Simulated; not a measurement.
# BaTe: doping and the phonons, part 3 of 4

Aim: how do added electrons or holes change the phonons of BaTe? The cell was relaxed beforehand at this level; its volume lies 10.0 % under that of the starting entry.

DFT LDA, scalar-relativistic, plane waves, PAW.

So far, highest frequency (cm⁻¹): step 4 (phonons, charge -0.2 e/cell) 111; step 6 (charge -0.08 e/cell) 113. The relaxed cell has a = 4.115 Å (conventional setting).

### 8. Phonons, charge -0.02 e/cell

Input file input.yaml:

```yaml
crystal:
  lattice:
    - [4.1149485534, 0.0, 0.0]
    - [0.0, 4.1149485534, 0.0]
    - [0.0, 0.0, 4.1149485534]
  atoms:
    - { symbol: Ba, position: [0.0, 0.0, 0.0] }
    - { symbol: Te, position: [0.5, 0.5, 0.5] }
total_charge: -0.02
kpoints:
  mp_grid: { grid: [8, 8, 8] }
hamiltonian:
  xc: lda
scf:
  occupations: { method: fermi_dirac, width: 0.1 }
  n_extra_bands: 8
output:
  eigenvalues: true
phonons:
  method: dfpt
  qmesh: [2, 2, 2]
  temperatures: { t_max: 1000, t_step: 50 }
  qpath:
    path:
      - [[0.0, 0.0, 0.0], [0.0, 0.5, 0.0], [0.5, 0.5, 0.0], [0.0, 0.0, 0.0], [0.5, 0.5, 0.5], [0.0, 0.5, 0.0]]
      - [[0.5, 0.5, 0.5], [0.5, 0.5, 0.0]]
    npoints: 10
```

The run is started by

```
> dft run input.yaml --threads 4 --pin off --max-ram 8192MiB --backend cpu --events-out ev --progress --plain --runs-dir out
```

Numbers of over 12 decimals in the logs are rounded to 6 here.

Log:

```text
[...]
Crystal: 2 atoms, lattice volume = 69.678 Å³
Basis set: ecut = 420 eV, 1357 PW (Γ), exchange–correlation on 60×60×60 points (8 copies of the dense FFT grid, shifted against one another)
Bands: 22, of which v1, the nominal top of the filled ones, is band 13 counted from 1 (12 counted from 0)
Symmetry: 48 space group operations
k-points: 35 of 512
[...]
k-point 34: bands = [... 9 lower, -0.2118, 6.1341, 6.1341, 6.1341, 14.4416, 14.4416, 14.4416, 16.4328, ... 5 higher]
[...]
ASR residual: 2.421e-5 → 0.000e0 eV/Å²; symmetrization residual: 5.562e-6 eV/Å²
  ASR residual per site (eV/Å²): 2.42e-5 1.23e-5
  Γ frequencies (cm⁻¹): 0.00 0.00 0.00 79.13 79.13 79.13
--- Phonons (arbitrary-q DFPT): 4 irreducible q on the 2×2×2 mesh ---
[...]
interpolated dispersion: 62 rows × 6 modes
[...]
[key lines of the parts left out:]
SCF converged after 10 iterations
Free energy (F): -12609.992125 eV
Fermi energy:    10.008234 eV
```

Elapsed: 34 s, on 4 threads of Arm Neoverse V2, shared host; peak memory 0.76 GiB; 2.1 min of CPU time.

No LO-TO term. Phonon branches along the path, in cm⁻¹:

```
    point  branch 1  branch 2  branch 3  branch 4  branch 5  branch 6
        Γ         0         0         0        79        79        79
  halfway        28        28        74        74        75       100
        X        41        41        67        67       108       116
  halfway        35        57        60        74       104       106
        M        28        44        68        68       104       104
  halfway        29        59        67        79        84        99
        Γ         0         0         0        79        79        79
  halfway        59        59        67        84        90        90
        R        83        83        83        94        94        94
  halfway        58        64        68        77        99       101
        X        41        41        67        67       108       116
jump to R        83        83        83        94        94        94
  halfway        62        73        74        74       101       101
        M        28        44        68        68       104       104
```

The phonon branches as a text plot (rows in cm⁻¹):

```
    113 |      ****                                    ***
    108 |     ******                                  ****
    103 |    *     **********                        **       ***
     99 |   *             *  *                   ****      ***
     94 |     *               *            ********       *
     89 |  *               **  *       ****      *
     84 | *  *               ****   *** *     *** *       **
     79 |**                ***  *****       **  ** *       **
     75 |  **      **     *    *     ***    *    ** **     ***
     70 |    **  **  *****    *        **  *      *** **    * ***
     65 |      **** ***  *****           **        *******
     60 |          *       ***       ** *                    **
     55 |          **     *    *                    **
     51 |         *  *   *    *        *             **        *
     46 |  *          ***                             **      * *
     41 |      ***             *    ***                 **
     36 |     *   **            *                              *
     31 | *  *      ***  *****  *   *                           *
     26 |   *          **     *
     22 |                      * * *
     17 |* *                    ** *
     12 | *
      7 |*                       *
      2 |                         *
         Γ      X      M          Γ            R        X|R     M
```

The highest branch reaches 116 cm⁻¹ on this path, at X. No branch goes imaginary on this path.

### 9. Self-consistent run, charge 0 e/cell

input.yaml, the sections that differ from step 8:

```yaml
output:
  forces: true
  stress: true
  eigenvalues: true
  populations: true
# crystal, kpoints, hamiltonian, scf: as in step 8
# total_charge: removed
# phonons: removed
```

Log:

```text
[...]
Crystal: 2 atoms, lattice volume = 69.678 Å³
Basis set: ecut = 420 eV, 1357 PW (Γ)
Bands: 21, of which v1, the nominal top of the filled ones, is band 13 counted from 1 (12 counted from 0)
Symmetry: 48 space group operations
[...]
k-points: 35 of 512
[...]
k-point 2: bands = [... 9 lower, -0.7650, 6.9510, 8.7596, 8.7596, 10.2938, 11.7377, 14.1343, 14.4656, ... 4 higher]
  k-point 34: bands = [... 9 lower, -0.2025, 6.1421, 6.1421, 6.1421, 14.4485, 14.4485, 14.4485, 16.4359, ... 4 higher]
--- Löwdin populations: 2 sites ---
  site symbol       q [e]
     0     Ba      8.4317
     1     Te     17.2005
  spilling = 0.014144 (of n_electrons = 26.000000)
[key lines of the parts left out:]
SCF converged after 6 iterations
Free energy (F): -12610.189889 eV
Fermi energy:    9.680829 eV
P = ⅓ Tr σ = 0.0050 GPa (0.050 kbar)
```

Elapsed: 0.95 s, on 4 threads; peak memory 0.37 GiB.

At this level the gap is 0.53 eV on the k-mesh of the self-consistent run, which can miss the band edges.

### 10. Phonons, charge 0 e/cell

input.yaml, the sections that differ from step 9:

```yaml
output:
  eigenvalues: true
phonons:
  method: dfpt
  qmesh: [2, 2, 2]
  temperatures: { t_max: 1000, t_step: 50 }
  qpath:
    path:
      - [[0.0, 0.0, 0.0], [0.0, 0.5, 0.0], [0.5, 0.5, 0.0], [0.0, 0.0, 0.0], [0.5, 0.5, 0.5], [0.0, 0.5, 0.0]]
      - [[0.5, 0.5, 0.5], [0.5, 0.5, 0.0]]
    npoints: 10
# crystal, kpoints, hamiltonian, scf: as in step 9
```

Log:

```text
[...]
Crystal: 2 atoms, lattice volume = 69.678 Å³
Basis set: ecut = 420 eV, 1357 PW (Γ), exchange–correlation on 60×60×60 points (8 copies of the dense FFT grid, shifted against one another)
Bands: 21, of which v1, the nominal top of the filled ones, is band 13 counted from 1 (12 counted from 0)
Symmetry: 48 space group operations
k-points: 35 of 512
[...]
optical modes at Γ + LO–TO along q̂ = [0.0000, 1.0000, 0.0000]:
      ω (cm⁻¹)  modes    IR ((D/Å)²/amu)
         75.75      2             6.9031
        130.67      1             3.4515
  optical modes at Γ + LO–TO along q̂ = [0.0000, 0.0000, 1.0000]:
      ω (cm⁻¹)  modes    IR ((D/Å)²/amu)
         75.75      2             6.9031
        130.67      1             3.4515
--- Phonons (arbitrary-q DFPT): 4 irreducible q on the 2×2×2 mesh ---
[...]
interpolated dispersion: 63 rows × 6 modes
[...]
[key lines of the parts left out:]
SCF converged after 9 iterations
Free energy (F): -12610.189889 eV
Fermi energy:    9.680791 eV
```

Run time: 44 s. Hardware: 4 threads; peak memory 0.76 GiB.

LO-TO term included. Phonon branches along the path, in cm⁻¹:

```
    point  branch 1  branch 2  branch 3  branch 4  branch 5  branch 6
        Γ         0         0         0        76        76       131
  halfway        27        27        68        71        71       129
        X        40        40        66        66       109       116
  halfway        33        54        63        76       102       104
        M        26        39        67        67       104       104
  halfway        28        50        64        79        94       107
        Γ         0         0         0        76        76       131
  halfway        53        53        82        86        86        92
        R        83        83        83        94        94        94
  halfway        61        61        71        74        98        99
        X        40        40        66        66       109       116
jump to R        83        83        83        94        94        94
  halfway        61        72        73        73       101       101
        M        26        39        67        67       104       104
```

The phonon branches as a text plot (rows in cm⁻¹):

```
    128 |******                 ****
    123 |                      *    *
    117 |      ***            *                         **
    112 |         *                  **                *
    106 |      *****   **    *                        ****     **
    101 |           *** ***            *           ****     ***
     95 |                 ****             **********     **
     90 |     *            ** *         *****    *
     84 |                 *    *     ****     **  *       **
     79 |    *           *   *  ** **    **  *  ** *       **
     74 |****     ****         ****    *   **    ****      ***
     68 |   ******  *****     *            *      ** *****  * ***
     63 |         *      **  *           **         *        *
     57 |          *       **        **              *        *
     52 |         * *     *  * *        *             *
     46 |            *   *             *              **      **
     41 |  *   ***    ***     *     *                   **      *
     35 |     *   **           **    **                        *
     30 | * **      **   *****                                  *
     25 |             ***     ***  **
     19 |  *                     *
     14 |**                     ** *
      8 |*                       *
      3 |                         *
         Γ      X      M          Γ            R        X|R     M
```

For the highest frequency, step 4 gave 111 cm⁻¹; this run, with charge 0 e/cell, gives 131 cm⁻¹ (+18 %).

### 11. Ground state, charge 0.02 e/cell

input.yaml, the sections that differ from step 10:

```yaml
total_charge: 0.02
output:
  forces: true
  stress: true
  eigenvalues: true
  populations: true
# crystal, kpoints, hamiltonian, scf: as in step 10
# phonons: removed
```

Log:

```text
[...]
Crystal: 2 atoms, lattice volume = 69.678 Å³
Basis set: ecut = 420 eV, 1357 PW (Γ)
Bands: 21, of which v1, the nominal top of the filled ones, is band 13 counted from 1 (12 counted from 0)
Symmetry: 48 space group operations
[...]
k-points: 35 of 512
[...]
k-point 2: bands = [... 9 lower, -0.7713, 6.9506, 8.7562, 8.7562, 10.3035, 11.7457, 14.1376, 14.4723, ... 4 higher]
  k-point 34: bands = [... 9 lower, -0.2123, 6.1418, 6.1418, 6.1418, 14.4561, 14.4561, 14.4561, 16.4394, ... 4 higher]
--- Löwdin populations: 2 sites ---
  site symbol       q [e]
     0     Ba      8.4306
     1     Te     17.1863
  spilling = 0.013976 (of n_electrons = 25.980000)
[key lines of the parts left out:]
SCF converged after 6 iterations
Free energy (F): -12610.379474 eV
Fermi energy:    9.370340 eV
P = ⅓ Tr σ = 0.1736 GPa (1.736 kbar)
```

The job ended after 1.1 s (4 threads; peak memory 0.38 GiB; 3.4 s of CPU time).

### 12. Phonons, charge 0.02 e/cell

input.yaml, the sections that differ from step 11:

```yaml
output:
  eigenvalues: true
phonons:
  method: dfpt
  qmesh: [2, 2, 2]
  temperatures: { t_max: 1000, t_step: 50 }
  qpath:
    path:
      - [[0.0, 0.0, 0.0], [0.0, 0.5, 0.0], [0.5, 0.5, 0.0], [0.0, 0.0, 0.0], [0.5, 0.5, 0.5], [0.0, 0.5, 0.0]]
      - [[0.5, 0.5, 0.5], [0.5, 0.5, 0.0]]
    npoints: 10
# crystal, total_charge, kpoints, hamiltonian, scf: as in step 11
```

Log:

```text
[...]
Crystal: 2 atoms, lattice volume = 69.678 Å³
Basis set: ecut = 420 eV, 1357 PW (Γ), exchange–correlation on 60×60×60 points (8 copies of the dense FFT grid, shifted against one another)
Bands: 21, of which v1, the nominal top of the filled ones, is band 13 counted from 1 (12 counted from 0)
Symmetry: 48 space group operations
k-points: 35 of 512
[...]
k-point 34: bands = [... 9 lower, -0.2125, 6.1417, 6.1417, 6.1417, 14.4560, 14.4560, 14.4560, 16.4393, ... 4 higher]
[...]
ASR residual: 2.780e-5 → 0.000e0 eV/Å²; symmetrization residual: 2.904e-5 eV/Å²
  ASR residual per site (eV/Å²): 2.78e-5 8.29e-6
  Γ frequencies (cm⁻¹): 0.00 0.00 0.00 77.09 77.09 77.09
--- Phonons (arbitrary-q DFPT): 4 irreducible q on the 2×2×2 mesh ---
[...]
interpolated dispersion: 62 rows × 6 modes
[...]
[key lines of the parts left out:]
SCF converged after 10 iterations
Free energy (F): -12610.379474 eV
Fermi energy:    9.370193 eV
```

It took 31 s on 4 threads; peak memory 0.75 GiB; 1.9 min of CPU time.

### 13. Ground state, charge 0.08 e/cell

input.yaml, the sections that differ from step 12:

```yaml
total_charge: 0.08
output:
  forces: true
  stress: true
  eigenvalues: true
  populations: true
# crystal, kpoints, hamiltonian, scf: as in step 12
# phonons: removed
```

Log:

```text
[...]
Crystal: 2 atoms, lattice volume = 69.678 Å³
Basis set: ecut = 420 eV, 1357 PW (Γ)
Bands: 21, of which v1, the nominal top of the filled ones, is band 13 counted from 1 (12 counted from 0)
Symmetry: 48 space group operations
[...]
k-points: 35 of 512
[...]
k-point 2: bands = [... 9 lower, -0.7922, 6.9482, 8.7442, 8.7442, 10.3326, 11.7698, 14.1466, 14.4925, ... 4 higher]
  k-point 34: bands = [... 9 lower, -0.2443, 6.1396, 6.1396, 6.1396, 14.4785, 14.4785, 14.4785, 16.4495, ... 4 higher]
--- Löwdin populations: 2 sites ---
  site symbol       q [e]
     0     Ba      8.4271
     1     Te     17.1409
  spilling = 0.013581 (of n_electrons = 25.920000)
[key lines of the parts left out:]
SCF converged after 6 iterations
Free energy (F): -12610.933811 eV
Fermi energy:    9.146306 eV
P = ⅓ Tr σ = 0.6945 GPa (6.945 kbar)
```

Elapsed: 1.1 s, on 4 threads; peak memory 0.38 GiB.

### 14. Phonons, charge 0.08 e/cell

input.yaml, the sections that differ from step 13:

```yaml
output:
  eigenvalues: true
phonons:
  method: dfpt
  qmesh: [2, 2, 2]
  temperatures: { t_max: 1000, t_step: 50 }
  qpath:
    path:
      - [[0.0, 0.0, 0.0], [0.0, 0.5, 0.0], [0.5, 0.5, 0.0], [0.0, 0.0, 0.0], [0.5, 0.5, 0.5], [0.0, 0.5, 0.0]]
      - [[0.5, 0.5, 0.5], [0.5, 0.5, 0.0]]
    npoints: 10
# crystal, total_charge, kpoints, hamiltonian, scf: as in step 13
```

Log:

```text
[...]
Crystal: 2 atoms, lattice volume = 69.678 Å³
Basis set: ecut = 420 eV, 1357 PW (Γ), exchange–correlation on 60×60×60 points (8 copies of the dense FFT grid, shifted against one another)
Bands: 21, of which v1, the nominal top of the filled ones, is band 13 counted from 1 (12 counted from 0)
Symmetry: 48 space group operations
k-points: 35 of 512
[...]
k-point 34: bands = [... 9 lower, -0.2445, 6.1395, 6.1395, 6.1395, 14.4785, 14.4785, 14.4785, 16.4496, ... 4 higher]
[...]
ASR residual: 7.861e-5 → 0.000e0 eV/Å²; symmetrization residual: 3.023e-5 eV/Å²
  ASR residual per site (eV/Å²): 9.66e-6 7.86e-5
  Γ frequencies (cm⁻¹): 0.00 0.00 0.00 81.30 81.30 81.30
--- Phonons (arbitrary-q DFPT): 4 irreducible q on the 2×2×2 mesh ---
[...]
interpolated dispersion: 62 rows × 6 modes
[...]
[key lines of the parts left out:]
SCF converged after 9 iterations
Free energy (F): -12610.933812 eV
Fermi energy:    9.146180 eV
```

It took 31 s on 4 threads; peak memory 0.74 GiB.

No LO-TO term. The phonon branches at the labelled points (cm⁻¹):

```
    point  branch 1  branch 2  branch 3  branch 4  branch 5  branch 6
        Γ         0         0         0        81        81        81
  halfway        28        28        68        75        75        96
        X        42        42        67        67       100       106
  halfway        38        60        62        69       101       104
        M        32        56        66        66       106       106
  halfway        32        52        69        75        83        98
        Γ         0         0         0        81        81        81
  halfway        56        56        64        85        91        91
        R        81        81        81        93        93        93
  halfway        56        65        66        78        98       100
        X        42        42        67        67       100       106
jump to R        81        81        81        93        93        93
  halfway        62        72        72        77       101       101
        M        32        56        66        66       106       106
```

The phonon branches as a text plot (rows in cm⁻¹):

```
    104 |     *************                           ****    ***
    100 |    * *****       ***                    ********  **
     95 |   *             *   *            ***  ****      **
     91 |                  **  *       ***********        *
     86 | **  *                 *   *** *         *        *
     82 |**                  *******         ****  *      * *
     78 |  * *                 **   ****    **  **  *      * *
     73 |   **            *****             *    **  **    ***
     69 |   * *********  *   *             *      **   ***  * **
     64 |        ********* ** *        *****        *****     * *
     60 |           **   ****                      * *       * *
     55 |          *  ***            ** *           *           *
     51 |         *          * *                     **
     47 |                     *        *              **      *
     42 |  *   ****                 *                   **
     38 |     *    **          **    **                        *
     33 |    *       *********                                  *
     29 | * *                 *     *
     24 |                      **
     20 |                        * *
     16 |* *                    *  *
     11 | *                      *
      7 |*                       *
      2 |                         *
         Γ      X      M          Γ            R        X|R     M
```

Between step 4 and this run (charge 0.08 e/cell) the value for the highest frequency moves from 111 cm⁻¹ to 106 cm⁻¹ (-4 %).

### 15. Ground state, charge 0.2 e/cell

input.yaml, the sections that differ from step 14:

```yaml
total_charge: 0.2
output:
  forces: true
  stress: true
  eigenvalues: true
  populations: true
# crystal, kpoints, hamiltonian, scf: as in step 14
# phonons: removed
```

Log:

```text
[...]
Crystal: 2 atoms, lattice volume = 69.678 Å³
Basis set: ecut = 420 eV, 1357 PW (Γ)
Bands: 21, of which v1, the nominal top of the filled ones, is band 13 counted from 1 (12 counted from 0)
Symmetry: 48 space group operations
[...]
k-points: 35 of 512
[...]
k-point 2: bands = [... 9 lower, -0.8317, 6.9442, 8.7213, 8.7213, 10.3908, 11.8180, 14.1656, 14.5333, ... 4 higher]
  k-point 34: bands = [... 9 lower, -0.3062, 6.1360, 6.1360, 6.1360, 14.5233, 14.5233, 14.5233, 16.4704, ... 4 higher]
--- Löwdin populations: 2 sites ---
  site symbol       q [e]
     0     Ba      8.4198
     1     Te     17.0496
  spilling = 0.012815 (of n_electrons = 25.800000)
[key lines of the parts left out:]
SCF converged after 6 iterations
Free energy (F): -12612.018045 eV
Fermi energy:    8.946170 eV
P = ⅓ Tr σ = 1.7497 GPa (17.497 kbar)
```

Elapsed: 1.1 s, on 4 threads; peak memory 0.38 GiB; 3.5 s of CPU time.

(Continued in part 4 of 4.)

[Launcher and loader lines and one remark on files are left out of these logs.]

[Logs are printed without paths, hosts, clocks, repeated set-up lines and the standing remarks that a program may print on its own settings, such as how far it seeks lower states.]

[Hosts, paths, dates, database ids (printed as entryN), source tags and the programs' standing remarks are cut or masked in the printed files.]
